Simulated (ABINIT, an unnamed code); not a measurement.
CaO2 (I4/mmm), treated twice.

Symmetry: I4/mmm, No. 139, tetragonal system. The conventional cell has a = 3.280 Å, b = 3.280 Å, c = 6.715 Å, α = 90.00°, β = 90.00°, γ = 90.00°. Nearest to Ca lie 10 O at 2.44 to 2.61 Å. Nearest to O lie 1 O at 1.50 Å and 5 Ca at 2.44 to 2.61 Å. Farther neighbours and most contacts between anions are not listed.

```
Ca O
1.0
    -1.64012    1.64012    3.35757
     1.64012   -1.64012    3.35757
     1.64012    1.64012   -3.35757
Ca O
1 2
Direct
  0.50000 0.50000 0.00000
  0.88795 0.88795 0.00000
  0.11205 0.11205 0.00000
```

The cell and positions are those that the Materials Project relaxed with its own functionals (PBE, PBE+U or r2SCAN), kept fixed.

The first (ABINIT, G0W0 on PBEsol, norm-conserving files, 4×4×4 mesh, 34 bands, screening to 114.3 eV, Godby-Needs plasmon pole) moved the gap on the mesh from 2.93 eV to 5.81 eV.

Question: What gap does the second give (unnamed code, G0W0 on PBEsol, norm-conserving files, 4×4×4 mesh, 34 bands, screening to 114.29 eV, Godby-Needs plasmon pole)?

5.80 eV, that is −0.01 eV from the first. The unnamed code solves the quasiparticle equation, where the first program linearises it; linearised, the unnamed code gives 5.807 eV. The starting gaps are 2.935 eV and 2.934 eV, so the corrections differ by −0.009 eV. No run here separates the causes.

In the G0W0 run levels were corrected at 3 k points alone, so a gap called «on the mesh» is the least over those, and an edge elsewhere would be missed.

A denser mesh or path gives a starting gap of 2.76 eV: the GW mesh misses a band edge, so its gaps are not the fundamental one.

Measured cost of this study's runs, whether or not they are used above (PBEsol, CaO2, 3 atoms), on shared hosts:

| program | run | k-mesh | cutoff | bands | empty bands | screening cutoff | frequencies | hardware | wall time |
| --- | --- | --- | --- | --- | --- | --- | --- | --- | --- |
| unnamed code | G0W0 | 4×4×4 | 979.6 eV | – | 23 | 114.3 eV | plasmon pole | 4 threads of Arm Neoverse V2 | 2.3 s |

Each time is that of one step. Some steps read the files of earlier runs, which need not all be listed here.

[Paths, hosts, dates, memory and timing lines, banners, echoed tables and standing remarks are left out of the program output.]

[Logs are printed without paths, hosts, clocks, repeated set-up lines and the standing remarks that a program may print on its own settings, such as how far it seeks lower states.]

[Runs of the session that timed out or met a known fault of the program may be left out.]

[Hosts, paths, dates, database ids (printed as entryN), source tags and the programs' standing remarks are cut or masked in the printed files.]

[G0W0 gaps are taken among the corrected bands and points alone; a level outside them can change the order at an edge.]

[Where the unnamed code stands beside ABINIT at settings called matched, ABINIT's density can come from a denser mesh and the files from another edition; pairs whose starting gaps differed by over 0.03 eV were left out, so agreement reads better than it is.]
